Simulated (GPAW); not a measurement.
**A GW run on CaC2 (Immm) in GPAW, with inputs changed**

A base run on CaC2 (Immm), then changed inputs.

Calculated with GPAW 26.7.0; LDA and many-body steps on it, plane waves.

### 1. The structure

The structure is orthorhombic, space group Immm (No. 71). The conventional cell has a = 3.790 Å, b = 4.887 Å, c = 5.360 Å, α = 90.00°, β = 90.00°, γ = 90.00°. Nearest to Ca lie 8 C at 2.62 to 2.75 Å. Nearest to C lie 1 C at 1.26 Å and 4 Ca at 2.62 to 2.75 Å. Farther neighbours are not listed.

As a file:

```cif
data_structure
_symmetry_space_group_name_H-M 'Immm'
_symmetry_Int_Tables_number 71
_cell_length_a 3.7898
_cell_length_b 4.8865
_cell_length_c 5.3603
_cell_angle_alpha 90.000
_cell_angle_beta 90.000
_cell_angle_gamma 90.000
_cell_volume 99.27
loop_
_atom_site_label
_atom_site_type_symbol
_atom_site_symmetry_multiplicity
_atom_site_Wyckoff_symbol
_atom_site_fract_x
_atom_site_fract_y
_atom_site_fract_z
_atom_site_occupancy
Ca1 Ca 2 a 0.00000 0.00000 0.00000 1
C1 C 4 h 0.00000 0.87124 0.50000 1
```

The cell and positions are those that the Materials Project relaxed with its own functionals (PBE, PBE+U or r2SCAN), kept fixed.

### 2. Base

This step: GPAW 26.7.0; G0W0 on LDA, plane waves, PAW.

Now the one-shot GW correction: screening in the RPA, then the self-energy of the levels asked for.

File run.py:

```python
import json
import numpy as np
from gpaw.mpi import world
from gpaw.response.g0w0 import G0W0

gw = G0W0('full.gpw',
    filename='gw',
    kpts=[0, 3],
    bands=(7, 11),
    ecut=48,
    nbands=37,
    integrate_gamma='WS',
    ppa=True)
gw.calculate()
res = {mode: {k: v for k, v in r.items() if k != 'sigma_eskwn'}
       for mode, r in gw.all_results.items()}

if world.rank == 0:
    with open('result.json', 'w') as f:
        json.dump(res, f, default=lambda x: x.tolist())
```

Launch:

```bash
$ mpirun -n 4 gpaw python run.py
```

Numbers of over 12 decimals in the logs are rounded to 6 here.

The program printed:

```text
Using integrator: PointIntegrator
FrequencyGridDescriptor(from 0.000+0.000j to 0.000+27.211j eV, 2 points)
Nonperiodic BCs:  [False False False]
Using integrator: PointIntegrator
FrequencyGridDescriptor(from 0.000+0.000j to 0.000+27.211j eV, 2 points)
Nonperiodic BCs:  [False False False]
  ___  _ _ _
 |   || | | |
 | | || | | |
 |__ ||_____|
 |___|

BZ k-points: Symmetries present (total): 8

  [... matrices ...]
64 k-points: 4 x 4 x 4 Monkhorst-Pack grid + [1/8,1/8,1/8]
18 k-points in the irreducible part of the Brillouin zone
       k-points in crystal coordinates                weights
   0:     0.00000000    0.00000000    0.00000000          1/64
   1:     0.25000000   -0.25000000   -0.25000000          2/64
   2:     0.25000000   -0.25000000    0.00000000          4/64
   3:     0.25000000   -0.25000000    0.25000000          2/64
   4:     0.25000000    0.00000000   -0.25000000          4/64
   5:     0.25000000    0.00000000    0.00000000          4/64
   6:     0.25000000    0.25000000   -0.25000000          2/64
   7:     0.25000000    0.25000000    0.25000000          2/64
   8:     0.50000000    0.00000000    0.00000000          2/64
   9:     0.50000000    0.00000000    0.25000000          8/64
          ...
  17:     0.50000000    0.50000000    0.50000000          1/64

Distributing spins, k-points and bands (1 x 2 x 4) over 4 processes
Number of blocks: 1

Quasi particle states:
k-points (IBZ indices): [0, 3]
Band range: (7, 11)
  [... matrices ...]
Computational parameters:
Plane wave cut-off: 48 eV
Number of bands: 37
Coulomb cutoff: None
Broadening: 0.1 eV

fxc modes: GW
Kernel: RPA
Using Godby-Needs plasmon-pole approximation:
  Fitting energy: i*E0, E0 = 1.000 Hartree
Summing all q:

Calculating screened Coulomb potential
No Coulomb truncation
FrequencyGridDescriptor(from 0.000+0.000j to 0.000+27.211j eV, 2 points)
Removing empty qpoint cache files...

Calculating chi0 body with:
    Ground state adapter containing:
    Number of spins: 1
    Number of kpoints: 64
    Number of irreducible kpoints: 18
    Number of completely occupied states: 9
    Number of partially occupied states: 9
    Occupied states memory: 1.8984375 M / cpu

    Linear response parametrization:
    q_c: [0.0, 0.0, 0.0]
    Number of frequency points: 2
    Planewave cutoff: 48.0
    Number of bands: 37
    Number of planewaves: 39
    Broadening (eta): 1e-06
    comm.size: 4
    kncomm.size: 4
    blockcomm.size: 1

    Memory estimate of potentially large arrays:
        chi0_wGG: 0.046417 M / cpu
Integrating chi0 body.

Symmetries of q_c:
    Direct symmetries (Uq -> q): 8
    Indirect symmetries (TUq -> q): 0
In total 8 allowed symmetries.

  [... matrices ...]
18 groups of equivalent kpoints. 71.875% reduction.

Integral kind: response function
Integrating chi0 head and wings.

Symmetries of q_c:
    Direct symmetries (Uq -> q): 8
    Indirect symmetries (TUq -> q): 0
In total 8 allowed symmetries.

  [... matrices ...]
18 groups of equivalent kpoints. 71.875% reduction.

Integral kind: response function wings

Calculating chi0 body with:
    Ground state adapter containing:
    Number of spins: 1
    Number of kpoints: 64
    Number of irreducible kpoints: 18
    Number of completely occupied states: 9
    Number of partially occupied states: 9
    Occupied states memory: 1.8984375 M / cpu

    Linear response parametrization:
[... the further q-points ...]

Results:
f:      Occupation numbers
eps:     KS-eigenvalues [eV]
vxc:     KS vxc [eV]
exx:     Exact exchange [eV]
sigma:   Self-energies [eV]
dsigma:  Self-energy derivatives
Z:       Renormalization factors
qp:      QP-energies [eV]

k-point 0 (0): (0.000, 0.000, 0.000)                GW
band       f     eps     vxc     exx   sigma  dsigma       Z      qp
                                                                   GW
   7   1.000   1.704 -14.868 -17.411   2.263  -0.256   0.796   1.481
   8   1.000   1.965 -14.713 -17.212   2.233  -0.257   0.795   1.753
   9   0.000   4.520 -12.227  -6.935  -2.972  -0.214   0.824   6.431
  10   0.000   5.784 -14.108  -8.261  -3.013  -0.221   0.819   8.106

k-point 1 (3): (0.250, -0.250, 0.250)                GW
band       f     eps     vxc     exx   sigma  dsigma       Z      qp
                                                                   GW
   7   1.000   1.324 -14.263 -16.971   2.368  -0.261   0.793   1.054
   8   1.000   2.255 -15.707 -19.564   3.630  -0.271   0.787   2.076
   9   0.000   6.301 -13.416  -7.562  -3.258  -0.225   0.816   8.421
  10   0.000   7.458 -13.796  -6.780  -4.009  -0.215   0.823   9.935
```

The job ended after 17 s (4 MPI ranks of Arm Neoverse V2, shared host; peak memory 1.1 GiB; 68 s of CPU time).

This step gave:

| Item | Value |
| --- | --- |
| G0W0 gap on the points computed | 4.355 eV |
| least direct G0W0 gap on the computed points | 4.678 eV |
| Z at the valence top | 0.7868 |
| Z at the conduction bottom | 0.8235 |
| starting gap on the mesh | 2.266 eV |
| k of the valence top | 0.25, -0.25, 0.25 |
| k of the conduction bottom | 0, 0, 0 |

The gap on the mesh goes from 2.27 eV to 4.35 eV, a correction of +2.09 eV.

### 3. Unknown kernel

This step: G0W0 with a vertex from the B3LYP kernel on LDA, plane waves, PAW.

Changes to run.py since step 2:

```diff
@@ -9,6 +9,7 @@
     bands=(7, 11),
-    ecut=48,
-    nbands=37,
+    ecut=64,
+    nbands=57,
     integrate_gamma='WS',
-    ppa=True)
+    ppa=True,
+    xc='B3LYP')
 gw.calculate()
```

Launch:

```bash
$ mpirun -n 4 gpaw python run.py
```

The program printed:

```text
Using integrator: PointIntegrator
FrequencyGridDescriptor(from 0.000+0.000j to 0.000+27.211j eV, 2 points)
Nonperiodic BCs:  [False False False]
Using integrator: PointIntegrator
FrequencyGridDescriptor(from 0.000+0.000j to 0.000+27.211j eV, 2 points)
Nonperiodic BCs:  [False False False]

--- the script ended with ---
AttributeError: 'XCFlags' object has no attribute 'xc'
```

Run time: 12 s. Hardware: 4 MPI ranks; peak memory 0.57 GiB.

The run stopped with an error after 12 s.

The program's words: AttributeError: 'XCFlags' object has no attribute 'xc'

The fault put into this input: unknown kernel.

### 4. The runs together

Times are wall times on 4 MPI ranks of Arm Neoverse V2, shared host, good to a factor of about two.

| run | mesh | bands | screening cutoff (eV) | DFT gap (eV) | gap on the mesh (eV) | direct (eV) | time |
| --- | --- | --- | --- | --- | --- | --- | --- |
| base | 4×4×4 | 37 | 48 | 2.266 | 4.355 | 4.678 | 17 s |

### 5. Results

- base: 4.355 eV
- known limits: not at the basis limit; coarse k mesh

Bands and cutoff are finite, so the gap is not at the basis limit. The miss can reach some tenths of an eV and take either sign; the mesh is an error of its own. These stock PAW sets were not made for GW. In the G0W0 run levels were corrected at 2 k points alone, so a gap called «on the mesh» is the least over those, and an edge elsewhere would be missed. The 4×4×4 mesh is coarse for this cell, which bears on the long-range parts of exchange and screening.

[Paths, hosts, dates, memory and timing lines, banners, echoed tables and standing remarks are left out of the program output.]

[Logs are printed without paths, hosts, clocks, repeated set-up lines and the standing remarks that a program may print on its own settings, such as how far it seeks lower states.]

[Runs of the session that timed out or met a known fault of the program may be left out.]

[Hosts, paths, dates, database ids (printed as entryN), source tags and the programs' standing remarks are cut or masked in the printed files.]
